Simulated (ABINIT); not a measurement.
Planning a run of ABINIT 10.8.3 on CaS (Oldhamite). The input:

```
acell 3*1.0 Angstrom
rprim 
  -0.000000000000 2.843000000000 2.843000000000
  2.843000000000 0.000000000000 2.843000000000
  2.843000000000 2.843000000000 0.000000000000
ntypat 2
znucl 20 16
natom 2
typat 1 2
xred 
  0.000000000000 0.000000000000 0.000000000000
  0.500000000000 0.500000000000 0.500000000000
pp_dirpath "pseudos"
pseudos "Ca.upf, S.upf"
ecut 28
ngkpt 4 4 4
nshiftk 1
shiftk 0 0 0
kptopt 1
chksymbreak 0
istwfk *1
occopt 1
irdwfk 1
optdriver 4
nband 176
gwcalctyp 10
ecutsigx 28
symsigma 1
nkptgw 8
kptgw 
  0.0000000000 0.0000000000 0.0000000000
  0.2500000000 0.0000000000 0.0000000000
  0.5000000000 0.0000000000 0.0000000000
  0.2500000000 0.2500000000 0.0000000000
  0.5000000000 0.2500000000 0.0000000000
  -0.2500000000 0.2500000000 0.0000000000
  0.5000000000 0.5000000000 0.0000000000
  -0.2500000000 0.5000000000 0.2500000000
bdgw 
  1 14
  1 14
  1 14
  1 14
  1 14
  1 14
  1 14
  1 14
ecuteps 7.2
irdscr 1
ppmodel 1
irdqps 1
indata_prefix "in"
outdata_prefix "out"
tmpdata_prefix "tmp"
```

The database entry behind the starting cell differs from later determinations by our own check (0.1 to 0.3 % short, probably kX units), so it need not match the best structure at ambient conditions.

```sh
OMP_NUM_THREADS=1 mpirun -n 4 abinit run.abi > log
```

How long will it take on 4 MPI ranks of Intel Xeon Platinum 8259CL at 2.50GHz (Skylake/Cascade Lake), shared host, and how much memory?

It took 7.5 min; on shared hardware allow 3.7 min to 15 min. Peak host memory was 1.2 GiB.

[Paths, hosts, dates, memory and timing lines, banners, echoed tables and standing remarks are left out of the program output.]

[Logs are printed without paths, hosts, clocks, repeated set-up lines and the standing remarks that a program may print on its own settings, such as how far it seeks lower states.]

[Runs of the session that timed out or met a known fault of the program may be left out.]

[Hosts, paths, dates, database ids (printed as entryN), source tags and the programs' standing remarks are cut or masked in the printed files.]

[G0W0 gaps are taken among the corrected bands and points alone; a level outside them can change the order at an edge.]

[Where the unnamed code stands beside ABINIT at settings called matched, ABINIT's density can come from a denser mesh and the files from another edition; pairs whose starting gaps differed by over 0.03 eV were left out, so agreement reads better than it is.]
